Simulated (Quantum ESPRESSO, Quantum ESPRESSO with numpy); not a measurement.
## MgS (Niningerite): gap against imposed strain, fitted and tested on a withheld row

System: MgS (Niningerite), 1 Mg and 1 S in the cell. From the study “MgS (Niningerite) under uniaxial strain along [110]”.

Method: DFT LDA, scalar-relativistic, plane waves, GBRV ultrasoft pseudopotentials (Quantum ESPRESSO 7.5). Settings shared by all rows: cutoff 45 Ry, 6×6×6 k-mesh. Under compression the gap changes by -54 meV for each per cent of compression (line through 5 points, worst residual 1 meV). Under tension the gap changes by -110 meV for each per cent of tension (line through 5 points, worst residual 2 meV). The strain splits the valence top: the next level lies 37 meV below it at -1 % and 85 meV below it at +1 %. Without spin–orbit coupling, spacings that are not well above its splitting, and the hole masses, are not those of the real crystal. Semilocal functionals usually give gaps that are too small, and light masses that are too light along with them.

Strain along [110] imposed, the two axes across it free; first free axis [1-10], second [001].

Computed values, one withheld:

```csv
imposed strain,gap (eV)
-0.02,2.5393
-0.015,2.5680
-0.01,2.5954
-0.005,2.6218
0,2.6476
0.005,?
0.01,2.5417
0.015,2.4854
0.02,2.4273
```

What gap should the row at imposed strain = 0.005 hold? Fit a suitable law to the other rows.

**Law.** Strain of this kind splits degenerate edges, and another branch bounds the gap on each side of zero, so two straight lines meet in a kink at x = 0, where x is the imposed strain. In symbols, E_g = c0 + c1 min(x, 0) + c2 max(x, 0), with gap in eV.

**Fit.** Least squares on 8 rows gives c0 = 2.64937, c1 = 5.46616 and c2 = -11.0038.

```csv
imposed strain,computed,fit,computed − fit
-0.02,2.5393,2.54005,-0.00075
-0.015,2.5680,2.56738,0.00062
-0.01,2.5954,2.59471,0.00069
-0.005,2.6218,2.62204,-0.00024
0,2.6476,2.64937,-0.00177
0.01,2.5417,2.53933,0.00237
0.015,2.4854,2.48431,0.00109
0.02,2.4273,2.42929,-0.00199
```

The gap moves by -54.7 meV for each per cent of compression and by -110 meV for each per cent of tension.

**Prediction.** At imposed strain = 0.005 the law predicts 2.59435 eV. The computed value is 2.5960 eV, 0.00165 above the prediction (0.1 % of it). The row lies between fitted rows, so this is an interpolation. The miss is about equal to the rms residual of the fit, 0.00139.

Measured cost of this study's runs, whether or not they are used above (Quantum ESPRESSO's pw.x, LDA, MgS, 2 atoms, cutoff 45 Ry), all on 4 MPI ranks of Arm Neoverse N1, shared host:

| run | k-mesh | dense mesh | runs | wall time |
| --- | --- | --- | --- | --- |
| SCF | 6×6×6 | – | 20 | 3.5 to 7.7 s each |
| cell relaxation | 6×6×6 | – | 1 | 15 s |
| states at fixed density | 16×16×16 | 16×16×16 | 1 | 16 s |
| bands at fixed density | – | – | 18 | 6.5 to 19 s each |
| states at fixed density | 8×8×8 | 8×8×8 | 8 | 11 to 12 s each |

Each time is that of one step. Some steps read the files of earlier runs, which need not all be listed here.

[Launcher and loader lines and one remark on files are left out of these logs.]

[Logs are printed without paths, hosts, clocks, repeated set-up lines and the standing remarks that a program may print on its own settings, such as how far it seeks lower states.]

[Hosts, paths, dates, database ids (printed as entryN), source tags and the programs' standing remarks are cut or masked in the printed files.]
